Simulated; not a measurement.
## LiF (Griceite, Fm-3m): free strain along [010] against strain, fitted and tested on a withheld row

System: LiF (Griceite, Fm-3m), 1 Li and 1 F in the cell. From the study “LiF (Griceite, Fm-3m) under uniaxial strain along [001]”.

Method: DFT PBE, scalar-relativistic, plane waves, PAW; PAW set soft_1. Settings shared by all rows: cutoff 420 eV. Only the zone centre was solved, so an instability at another wavevector cannot show here.

Stress is positive in compression; energies are extrapolated to zero smearing, and E0 is that at rest; the edges not held and the atoms are relaxed in each cell.

The table, with one value held back:

```tsv
strain (%)	free strain along [010] (%)
-4	1.339
-3	0.976
-2	0.632
-1	?
0	0.000
1	-0.289
2	-0.566
3	-0.828
4	-1.077
```

Fit the rows given and predict the free strain along [010] at strain = -1 %.

**Law.** A free edge answers a strain in proportion at first, so a cubic holds the ratio and its change. In symbols, y = c0 + c1 x + c2 x² + c3 x³, both in %, with free strain along [010] in %.

**Fit.** Least squares on 8 rows gives c0 = 6.5481e-4, c1 = -0.29864, c2 = 0.008146 and c3 = -2.1222e-4.

```tsv
strain (%)	computed	fit	computed − fit
-4	1.339	1.3391	-0.0001
-3	0.976	0.9756	0.0004
-2	0.632	0.6322	-0.0002
0	0.000	0.0007	-0.0007
1	-0.289	-0.2901	0.0011
2	-0.566	-0.5657	-0.0003
3	-0.828	-0.8277	-0.0003
4	-1.077	-1.0772	0.0002
```

At zero strain the ratio is −c1 = 0.299, the Poisson ratio for this pair of directions.

**Prediction.** At strain = -1 % the law predicts 0.3077 %. The computed value is 0.307 %, within one unit of its last digit of the prediction. The row lies between fitted rows, so this is an interpolation. The miss is of the size of the rounding of the printed values.

Wall times in the study that this comes from, which may hold more runs than are used here (PBE, LiF, 2 atoms, cutoff 420 eV), all on 4 threads of Intel Xeon at 2.70GHz, shared host:

| run | k-mesh | runs | wall time |
| --- | --- | --- | --- |
| cell relaxation | 10×10×10 | 1 | 2.3 s |
| cell relaxation | 12×12×12 | 9 | 1.7 to 4.7 s each |
| DFPT phonons | 12×12×12 | 9 | 4.4 to 14 s each |

[Logs are printed without paths, hosts, clocks, repeated set-up lines and the standing remarks that a program may print on its own settings, such as how far it seeks lower states.]

[Hosts, paths, dates, database ids (printed as entryN), source tags and the programs' standing remarks are cut or masked in the printed files.]
